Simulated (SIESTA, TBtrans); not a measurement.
# 1,2-ethanediamine between adatoms on two Au(111) faces, 3 x 3 cell: electron transport, first of a series, part 3 of 3

The experiment to be met: break-junction conductances of alkanediamines with 2 to 8 carbon atoms on gold decay with β = 0.91 ± 0.03 per methylene group (Single-molecule circuits with well-defined molecular conductance (2006), arXiv cond-mat/0603281). How does the conductance change along a series of junctions, the first being 1,2-ethanediamine between adatoms on two Au(111) faces, 3 x 3 cell? The current runs along the third cell vector; the first and last atoms are layers of the leads.

SIESTA 5.4.2 and TBtrans 5.4.2; PBE, numerical atomic orbitals (SZP), PseudoDojo norm-conserving files converted to PSML; Green functions with half-infinite leads (the session's first sound run).

So far, conductance (G₀): step 4 (transmission at zero bias, 86 atoms, case carbon atoms 2) 0.0154. Also open channels of the lead: step 4 7.69.

## Step 6: T(E) at 0 V, 92 atoms, case carbon atoms 4

This step: PBE, numerical atomic orbitals (SZP), PseudoDojo norm-conserving files converted to PSML; Hamiltonian of the periodic cell between leads' self-energies (TBtrans 5.4.2).

The input, TBT.fdf:

```
TS.Voltage 0 eV
TBT.HS DEV.TSHS
%block TBT.k
  4 0 0 0.0
  0 4 0 0.0
  0 0 1 0.0
%endblock TBT.k
%block TBT.Contour.line
  from -1.02 eV to 1.02 eV
  delta 0.04 eV
  method mid-rule
%endblock TBT.Contour.line
TBT.T.Bulk true
TBT.DOS.Gf true
TBT.T.Eig 3
TBT.Elecs.Eta 0.0001 eV
%include DEV.fdf
```

Launch:

```sh
> OMP_NUM_THREADS=1 mpirun -n 4 tbtrans TBT.fdf > s1.tbt0.out
```

Output:

```text
[set-up: chosen lines alone; mixer, timer, moment and ruler lines and repeats of a warning are left out throughout]
                           *  WELCOME TO TBtrans  *
reinit: Reading from file TBT.fdf
reinit: System Label: DEV
tbt: Number of transport k-points = 10
tbt: Electronic temperature (reference)             =  300.0000 K
tbt: No applied bias
tbt:           >> Electrodes <<
tbt: >> Left
tbt:   Chemical shift                               =    0.000000 eV
tbt:   Electronic temperature                       =  300.000000 K
[...]
tbt:   Electronic temperature                       =  300.000000 K
tbt:   Electrode self-energy imaginary Eta          =  0.1000E-03 eV
ts:              >> TBtrans contour <<
 Left principal cell is perfect!
 Right principal cell is perfect!
Region (38): [A]-device
  [ 28 -- 65 ]
  [ 1 -- 27 ]
  [ 28 -- 34 ]
  [ 66 -- 92 ]
  [ 48 -- 65 ]
Region (4): [TRI] device region
tbt: [memory] sum of electrode and sparse: 28.355 MB
tbt: Estimated file size of DEV.TBT.nc: 2.093 MB
[...]
Currents (ensure entire Fermi function window):
Left -> Right, V [V] / I [A]:  0.00000     V /  0.00000     A
Left -> Right, V [V] / P [W]:  0.00000     V /  0.00000     W
```

Run time: 9.7 min. Hardware: 4 MPI ranks of Arm Neoverse V1, shared host; peak memory 0.4 GiB.

One spin. Transmission against energy, zero at the Fermi level:

```tsv
energy (eV)	transmission
-1.000	0.00141
-0.920	0.00141
-0.800	0.00146
-0.720	0.00150
-0.600	0.00174
-0.520	0.00218
-0.440	0.00302
-0.400	0.00322
-0.320	0.00227
-0.240	0.00188
-0.160	0.00188
-0.040	0.00203
0.000	0.00212
0.040	0.00225
0.160	0.00379
0.200	0.00669
0.240	0.00660
0.320	0.00181
0.440	0.00125
0.520	0.00129
0.600	0.00137
0.720	0.00151
0.800	0.00164
0.920	0.00187
1.000	0.00208
```

The conductance is 0.00216 G0, 0.14 times that of the case carbon atoms 2. At the Fermi level one eigenchannel carries it, with T = 0.0021 (means over the transverse mesh). The thermopower is negative, since T(E) rises through the Fermi level.

## Step 7: The junction at zero bias, 98 atoms, case carbon atoms 6

This step: PBE, numerical atomic orbitals (SZP), PseudoDojo norm-conserving files converted to PSML; periodic run of the junction (SIESTA 5.4.2).

System of this step: 1,6-hexanediamine between adatoms on two Au(111) faces, 3 x 3 cell. The cell holds 98 atoms: 74 Au, 16 H, 2 N and 6 C. Its edges and angles: a = 8.846 Å, b = 8.846 Å, c = 32.977 Å, α = 90.0°, β = 90.0°, γ = 60.0°. Regions: left electrode layer, 27 atoms (27 Au); scattering region, 44 atoms (20 Au, 16 H, 2 N and 6 C); right electrode layer, 27 atoms (27 Au). The structure's axis is c.

Changed here: carbon atoms 6.

The input, DEV.fdf:

```
SystemLabel DEV
NumberOfAtoms 98
NumberOfSpecies 4
%block ChemicalSpeciesLabel
  1 79 Au
  2 1 H
  3 7 N
  4 6 C
%endblock ChemicalSpeciesLabel
LatticeConstant 1.0 Ang
%block LatticeVectors
  8.845906 0.000000 0.000000
  4.422953 7.660779 0.000000
  0.000000 0.000000 32.976934
%endblock LatticeVectors
AtomicCoordinatesFormat Ang
%block AtomicCoordinatesAndAtomicSpecies
  0.000000 0.000000 1.203775 1
  1.474318 2.553593 1.203775 1
  2.948635 5.107186 1.203775 1
  2.948635 0.000000 1.203775 1
  4.422953 2.553593 1.203775 1
  5.897271 5.107186 1.203775 1
  5.897271 0.000000 1.203775 1
  7.371588 2.553593 1.203775 1
  8.845906 5.107186 1.203775 1
  1.474318 0.851198 3.611326 1
  2.948635 3.404791 3.611326 1
  4.422953 5.958384 3.611326 1
  4.422953 0.851198 3.611326 1
  5.897271 3.404791 3.611326 1
  7.371588 5.958384 3.611326 1
  7.371588 0.851198 3.611326 1
  8.845906 3.404791 3.611326 1
  10.320223 5.958384 3.611326 1
  2.948635 1.702395 6.018877 1
  4.422953 4.255988 6.018877 1
  5.897271 6.809581 6.018877 1
  5.897271 1.702395 6.018877 1
  7.371588 4.255988 6.018877 1
  8.845906 6.809581 6.018877 1
  8.845906 1.702395 6.018877 1
  10.320223 4.255988 6.018877 1
  11.794541 6.809581 6.018877 1
  4.422953 2.553593 8.185672 1
  6.500504 2.579392 8.738939 2
  5.911926 2.241402 9.499253 3
[... 62 atom lines left out ...]
  5.897271 1.702395 31.773159 1
  7.371588 4.255988 31.773159 1
  8.845906 6.809581 31.773159 1
  8.845906 1.702395 31.773159 1
  10.320223 4.255988 31.773159 1
  11.794541 6.809581 31.773159 1
%endblock AtomicCoordinatesAndAtomicSpecies
XC.Functional GGA
XC.Authors PBE
PAO.BasisSize SZP
PAO.EnergyShift 0.01 Ry
PAO.SplitNorm 0.15
Mesh.Cutoff 300 Ry
ElectronicTemperature 300 K
Spin non-polarized
MaxSCFIterations 200
SCF.MustConverge true
SCF.DM.Tolerance 0.0001
SCF.H.Tolerance 0.001 eV
SCF.Mixer.Method Pulay
SCF.Mixer.Weight 0.05
SCF.Mixer.History 10
WriteMullikenPop 1
%block kgrid.MonkhorstPack
  4 0 0 0.0
  0 4 0 0.0
  0 0 2 0.0
%endblock kgrid.MonkhorstPack
%block TS.Elecs
  Left
  Right
%endblock TS.Elecs
%block TS.Elec.Left
  HS ELEC.TSHS
  chemical-potential Left
  semi-inf-direction -A3
  electrode-position 1
  bulk false
  Eta 0.0001 eV
  Out-of-core true
  tbt.Out-of-core false
%endblock TS.Elec.Left
%block TS.Elec.Right
  HS ELEC.TSHS
  chemical-potential Right
  semi-inf-direction +A3
  electrode-position end -1
  bulk false
  Eta 0.0001 eV
  Out-of-core true
  tbt.Out-of-core false
%endblock TS.Elec.Right
%block TS.ChemPots
  Left
  Right
%endblock TS.ChemPots
%block TS.ChemPot.Left
  mu V/2
  contour.eq
    begin
      C-Left
      T-Left
    end
%endblock TS.ChemPot.Left
%block TS.Contour.C-Left
  part circle
  from -130.0 eV + V/2 to -10 kT + V/2
  points 40
  method g-legendre
%endblock TS.Contour.C-Left
%block TS.Contour.T-Left
  part tail
  from prev to inf
  points 10
  method g-fermi
%endblock TS.Contour.T-Left
%block TS.ChemPot.Right
  mu -V/2
  contour.eq
    begin
      C-Right
      T-Right
    end
%endblock TS.ChemPot.Right
%block TS.Contour.C-Right
  part circle
  from -130.0 eV - V/2 to -10 kT - V/2
  points 40
  method g-legendre
%endblock TS.Contour.C-Right
%block TS.Contour.T-Right
  part tail
  from prev to inf
  points 10
  method g-fermi
%endblock TS.Contour.T-Right
TS.Elecs.Neglect.Principal true
TS.Contours.Eq.Pole 2.5 eV
%block TS.Contours.nEq
  neq
%endblock TS.Contours.nEq
%block TS.Contour.nEq.neq
  part line
  from -|V|/2 - 5 kT to |V|/2 + 5 kT
  delta 0.02 eV
  method mid-rule
%endblock TS.Contour.nEq.neq
SaveElectrostaticPotential true
DM.UseSaveDM true
SolutionMethod diagon
TS.HS.Save true
```

Atom lines that are left out differ too.

Launch:

```sh
> OMP_NUM_THREADS=1 mpirun -n 4 siesta DEV.fdf > s2.scf0.out
```

Output:

```text
[...]
initatomlists: Number of atoms, orbitals, and projectors:     98  1098  1994
siesta: k-grid: Number of k-points = 23
Attempting to read DM from file... Failed...
InitMesh: MESH = 80 x 80 x 360 = 2304000
[...]
iscf     Eharris(eV)        E_KS(eV)     FreeEng(eV)     dDmax    Ef(eV) dHmax(eV)
[...]
scf:   21  -300070.292574  -300070.292569  -300070.341809  0.000058 -1.852646  0.002072
   scf:   22  -300070.292574  -300070.292572  -300070.341811  0.000040 -1.852693  0.001600
   scf:   23  -300070.292581  -300070.292576  -300070.341815  0.000081 -1.852755  0.001213
   scf:   24  -300070.292578  -300070.292577  -300070.341816  0.000049 -1.852764  0.000764
[...]
SCF Convergence by DM+H criterion
max |DM_out - DM_in|         :     0.0000489960
max |H_out - H_in|      (eV) :     0.0007635866
SCF cycle converged after 24 iterations
siesta:         Total = -300070.292577
siesta:         Fermi =      -1.852764
dhscf: Vacuum level (max, mean) =    1.243629    0.142400 eV
Job completed
```

Wall time 16 min (4 MPI ranks); peak memory 1.5 GiB.

The largest force on an atom between the electrode layers is 4.0 eV/Å, so this geometry lies far from its minimum at this level.

## Step 8: T(E) at 0 V, 98 atoms, case carbon atoms 6

This step: PBE, numerical atomic orbitals (SZP), PseudoDojo norm-conserving files converted to PSML; Hamiltonian of the periodic cell between leads' self-energies (TBtrans 5.4.2).

TBT.fdf is that of step 6.

Launch:

```sh
> OMP_NUM_THREADS=1 mpirun -n 4 tbtrans TBT.fdf > s2.tbt0.out
```

Output:

```text
[set-up: chosen lines alone; mixer, timer, moment and ruler lines and repeats of a warning are left out throughout]
                           *  WELCOME TO TBtrans  *
reinit: Reading from file TBT.fdf
reinit: System Label: DEV
tbt: Number of transport k-points = 10
tbt: Electronic temperature (reference)             =  300.0000 K
tbt: No applied bias
tbt:           >> Electrodes <<
tbt: >> Left
tbt:   Chemical shift                               =    0.000000 eV
tbt:   Electronic temperature                       =  300.000000 K
[...]
tbt:   Electronic temperature                       =  300.000000 K
tbt:   Electrode self-energy imaginary Eta          =  0.1000E-03 eV
ts:              >> TBtrans contour <<
 Left principal cell is perfect!
 Right principal cell is perfect!
Region (44): [A]-device
  [ 28 -- 71 ]
  [ 1 -- 27 ]
  [ 28 -- 37 ]
  [ 72 -- 98 ]
  [ 54 -- 71 ]
Region (4): [TRI] device region
tbt: [memory] sum of electrode and sparse: 28.655 MB
tbt: Estimated file size of DEV.TBT.nc: 2.160 MB
[...]
Currents (ensure entire Fermi function window):
Left -> Right, V [V] / I [A]:  0.00000     V /  0.00000     A
Left -> Right, V [V] / P [W]:  0.00000     V /  0.00000     W
```

The job ended after 9.6 min (4 MPI ranks; peak memory 0.4 GiB).

One spin. The transmission by energy, zero at the Fermi level:

```tsv
energy (eV)	transmission
-1.000	2.7e-5
-0.960	2.7e-5
-0.880	2.9e-5
-0.840	2.9e-5
-0.800	3.0e-5
-0.720	3.2e-5
-0.680	3.3e-5
-0.640	3.5e-5
-0.560	4.3e-5
-0.520	5.1e-5
-0.440	6.8e-5
-0.400	6.9e-5
-0.360	6.1e-5
-0.280	5.0e-5
-0.240	4.9e-5
-0.200	5.0e-5
-0.120	5.3e-5
-0.080	5.5e-5
-0.040	5.8e-5
0.000	6.1e-5
0.040	6.6e-5
0.080	7.1e-5
0.120	7.9e-5
0.200	1.8e-4
0.240	1.7e-4
0.280	1.1e-4
0.360	5.4e-5
0.400	5.0e-5
0.440	4.9e-5
0.520	5.1e-5
0.560	5.3e-5
0.640	5.8e-5
0.680	6.1e-5
0.720	6.4e-5
0.800	7.1e-5
0.840	7.6e-5
0.880	8.0e-5
0.960	9.1e-5
1.000	9.8e-5
```

The conductance is 6.2e-5 G0, 0.0040 times that of the case carbon atoms 2. At the Fermi level one eigenchannel carries it, with T = 6.1e-5 (means over the transverse mesh). The thermopower is negative, since T(E) rises through the Fermi level.

## Step 9: Self-consistent junction, 0 V, 104 atoms, case carbon atoms 8

This step: PBE, numerical atomic orbitals (SZP), PseudoDojo norm-conserving files converted to PSML; periodic run of the junction (SIESTA 5.4.2).

System of this step: 1,8-octanediamine between adatoms on two Au(111) faces, 3 x 3 cell. The cell holds 104 atoms: 74 Au, 20 H, 2 N and 8 C. Cell: a = 8.846 Å, b = 8.846 Å, c = 34.551 Å, α = 90.0°, β = 90.0°, γ = 60.0°. Regions: left electrode layer, 27 atoms (27 Au); scattering region, 50 atoms (20 Au, 20 H, 2 N and 8 C); right electrode layer, 27 atoms (27 Au). The structure's axis is c.

Changed here: carbon atoms 8.

DEV.fdf: that of step 7 with these lines changed.

```diff
@@ -1,3 +1,3 @@
 SystemLabel DEV
-NumberOfAtoms 98
+NumberOfAtoms 104
 NumberOfSpecies 4
@@ -13,3 +13,3 @@
   4.422953 7.660779 0.000000
-  0.000000 0.000000 32.976934
+  0.000000 0.000000 34.551113
 %endblock LatticeVectors
@@ -45,11 +45,11 @@
   4.422953 2.553593 8.185672 1
-  6.500504 2.579392 8.738939 2
-  5.911926 2.241402 9.499253 3
-[... 62 atom lines left out ...]
-  5.897271 1.702395 31.773159 1
-  7.371588 4.255988 31.773159 1
-  8.845906 6.809581 31.773159 1
-  8.845906 1.702395 31.773159 1
-  10.320223 4.255988 31.773159 1
-  11.794541 6.809581 31.773159 1
+  2.687664 1.585592 9.239604 2
+  2.544066 3.198502 9.429855 2
+[... 68 atom lines left out ...]
+  5.897271 1.702395 33.347337 1
+  7.371588 4.255988 33.347337 1
+  8.845906 6.809581 33.347337 1
+  8.845906 1.702395 33.347337 1
+  10.320223 4.255988 33.347337 1
+  11.794541 6.809581 33.347337 1
 %endblock AtomicCoordinatesAndAtomicSpecies
```

Atom lines that are left out differ too.

Launch:

```sh
> OMP_NUM_THREADS=1 mpirun -n 4 siesta DEV.fdf > s3.scf0.out
```

Output:

```text
[...]
initatomlists: Number of atoms, orbitals, and projectors:    104  1132  2030
siesta: k-grid: Number of k-points = 23
Attempting to read DM from file... Failed...
InitMesh: MESH = 80 x 80 x 360 = 2304000
[...]
iscf     Eharris(eV)        E_KS(eV)     FreeEng(eV)     dDmax    Ef(eV) dHmax(eV)
[...]
scf:   21  -300458.683762  -300458.683761  -300458.734558  0.000030 -1.928053  0.002299
   scf:   22  -300458.683765  -300458.683763  -300458.734560  0.000033 -1.928077  0.002107
   scf:   23  -300458.683768  -300458.683766  -300458.734564  0.000092 -1.928079  0.001290
   scf:   24  -300458.683768  -300458.683767  -300458.734566  0.000059 -1.928071  0.000729
[...]
SCF Convergence by DM+H criterion
max |DM_out - DM_in|         :     0.0000588912
max |H_out - H_in|      (eV) :     0.0007288483
SCF cycle converged after 24 iterations
siesta:         Total = -300458.683767
siesta:         Fermi =      -1.928071
dhscf: Vacuum level (max, mean) =    1.174097    0.198465 eV
Job completed
```

Run time: 18 min. Hardware: 4 MPI ranks; peak memory 1.5 GiB.

The largest force on an atom between the electrode layers is 4.0 eV/Å, so this geometry lies far from its minimum at this level.

## Step 10: Transmission at zero bias, 104 atoms, case carbon atoms 8

This step: PBE, numerical atomic orbitals (SZP), PseudoDojo norm-conserving files converted to PSML; Hamiltonian of the periodic cell between leads' self-energies (TBtrans 5.4.2).

TBT.fdf is that of step 8.

Launch:

```sh
> OMP_NUM_THREADS=1 mpirun -n 4 tbtrans TBT.fdf > s3.tbt0.out
```

Output:

```text
[set-up: chosen lines alone; mixer, timer, moment and ruler lines and repeats of a warning are left out throughout]
                           *  WELCOME TO TBtrans  *
reinit: Reading from file TBT.fdf
reinit: System Label: DEV
tbt: Number of transport k-points = 10
tbt: Electronic temperature (reference)             =  300.0000 K
tbt: No applied bias
tbt:           >> Electrodes <<
tbt: >> Left
tbt:   Chemical shift                               =    0.000000 eV
tbt:   Electronic temperature                       =  300.000000 K
[...]
tbt:   Electronic temperature                       =  300.000000 K
tbt:   Electrode self-energy imaginary Eta          =  0.1000E-03 eV
ts:              >> TBtrans contour <<
 Left principal cell is perfect!
 Right principal cell is perfect!
Region (50): [A]-device
  [ 28 -- 77 ]
  [ 1 -- 27 ]
  [ 28 -- 37 ]
  [ 78 -- 104 ]
  [ 60 -- 77 ]
Region (4): [TRI] device region
tbt: [memory] sum of electrode and sparse: 28.875 MB
tbt: Estimated file size of DEV.TBT.nc: 2.226 MB
[...]
Currents (ensure entire Fermi function window):
Left -> Right, V [V] / I [A]:  0.00000     V /  0.00000     A
Left -> Right, V [V] / P [W]:  0.00000     V /  0.00000     W
```

Elapsed: 9.7 min, on 4 MPI ranks; peak memory 0.4 GiB.

One spin. Table of transmission by energy, zero at the Fermi level:

energy (eV), transmission and a bar:
```
   -1.000    0.00000 
   -0.960    0.00000 
   -0.880    0.00000 
   -0.840    0.00000 
   -0.800    0.00000 
   -0.720    0.00000 #
   -0.680    0.00000 #
   -0.640    0.00000 #
   -0.560    0.00000 ##
   -0.520    0.00000 ##
   -0.440    0.00000 ####
   -0.400    0.00000 ####
   -0.360    0.00000 ####
   -0.280    0.00000 ###
   -0.240    0.00000 ###
   -0.200    0.00000 ####
   -0.120    0.00000 ####
   -0.080    0.00000 #####
   -0.040    0.00000 #####
    0.000    0.00000 ######
    0.040    0.00000 #######
    0.080    0.00000 ########
    0.120    0.00000 #########
    0.200    0.00000 ##############################
    0.240    0.00000 ##########################
    0.280    0.00000 ###############
    0.360    0.00000 #######
    0.400    0.00000 #######
    0.440    0.00000 #######
    0.520    0.00000 #######
    0.560    0.00000 ########
    0.640    0.00000 ##########
    0.680    0.00000 ##########
    0.720    0.00000 ############
    0.800    0.00000 ##############
    0.840    0.00000 ################
    0.880    0.00000 ##################
    0.960    0.00000 ######################
    1.000    0.00000 #########################
```

The conductance is 4.8e-7 G0, 3.1e-5 times that of the case carbon atoms 2. At the Fermi level one eigenchannel carries it, with T = 4.6e-7 (means over the transverse mesh). The thermopower is negative, since T(E) rises through the Fermi level.

## Step 11: Comparing the runs

Results by setting:

```tsv
case	conductance (G₀)	thermopower (μV/K)
carbon atoms 2	0.01541	-11.72
carbon atoms 4	0.002155	-11.62
carbon atoms 6	6.23e-5	-13.20
carbon atoms 8	4.78e-7	-24.19
```

The runs together. The transmission by energy, zero at the Fermi level:

```tsv
energy (eV)	carbon atoms 2	carbon atoms 4	carbon atoms 6	carbon atoms 8
-1.000	0.00926	0.00141	2.7e-5	5.1e-8
-0.920	0.00932	0.00141	2.8e-5	6.1e-8
-0.800	0.00968	0.00146	3.0e-5	8.1e-8
-0.680	0.0103	0.00153	3.3e-5	1.1e-7
-0.600	0.0117	0.00174	3.9e-5	1.4e-7
-0.520	0.0145	0.00218	5.1e-5	2.3e-7
-0.400	0.0202	0.00322	6.9e-5	3.6e-7
-0.280	0.0138	0.00198	5.0e-5	2.9e-7
-0.200	0.0132	0.00187	5.0e-5	3.1e-7
-0.120	0.0136	0.00191	5.3e-5	3.5e-7
0.000	0.0152	0.00212	6.1e-5	4.7e-7
0.120	0.0193	0.00269	7.9e-5	7.2e-7
0.200	0.0443	0.00669	1.8e-4	2.2e-6
0.280	0.0235	0.00353	1.1e-4	1.2e-6
0.400	0.00952	0.00125	5.0e-5	5.3e-7
0.520	0.0100	0.00129	5.1e-5	5.8e-7
0.600	0.0107	0.00137	5.5e-5	6.8e-7
0.680	0.0116	0.00146	6.1e-5	8.1e-7
0.800	0.0133	0.00164	7.1e-5	1.1e-6
0.920	0.0157	0.00187	8.5e-5	1.5e-6
1.000	0.0178	0.00208	9.8e-5	1.9e-6
```

## Step 12: The series

This step: conductance over a series of junctions (SIESTA post-processed).

The members are gathered to read the trend.

Table of conductance by carbon atoms:

```tsv
carbon atoms	conductance (G0 = 2e²/h, a cell)
2.00	0.0154
4.00	0.00216
6.00	6.2e-5
8.00	4.8e-7
```

## Step 13: Summary of results

- conductance, carbon atoms 2: 0.0154 G₀
- conductance, carbon atoms 8: 4.8e-7 G₀

What this shows: The conductance goes from 0.0154 to 4.8e-7 G0 as the number of carbon atoms goes from 2 to 8, falling at every step. Members with gauche bonds break the series, and too few are left for a fit. Against the measured β of 0.91, the slopes between neighbouring members are 0.98, 1.8, 2.4 per carbon; torsions of the chain and of its contacts differ between members, so they don't measure the decay along one conformer. The geometry stands as built, unrelaxed; at zero bias the first case bears forces up to 3.9 eV/Å on atoms away from the electrode layers. Semilocal functionals misplace molecular levels, as a rule towards the Fermi level. The lower face lies in the electrode layer itself, so the junction's own Hamiltonian is kept there and the leads enter by their self-energies alone. The chain of the case carbon atoms 8 holds at least one gauche torsion along the backbone. The transverse mesh and the energy step were not refined, so the conductance is not shown to be converged. Spin-orbit coupling is left out. Of the session's 13 records, 3 are not shown: repeated electrode runs and relaxations, cycles of the same form as earlier ones, some side tests of settings, or summaries that rest on unsound runs.

[Logs are printed without paths, hosts, clocks, repeated set-up lines and the standing remarks that a program may print on its own settings, such as how far it seeks lower states.]

[Hosts, paths, dates, database ids (printed as entryN), source tags and the programs' standing remarks are cut or masked in the printed files.]

[The hand estimate by Mott's formula is printed only where it lies within 25 % of the full integral.]
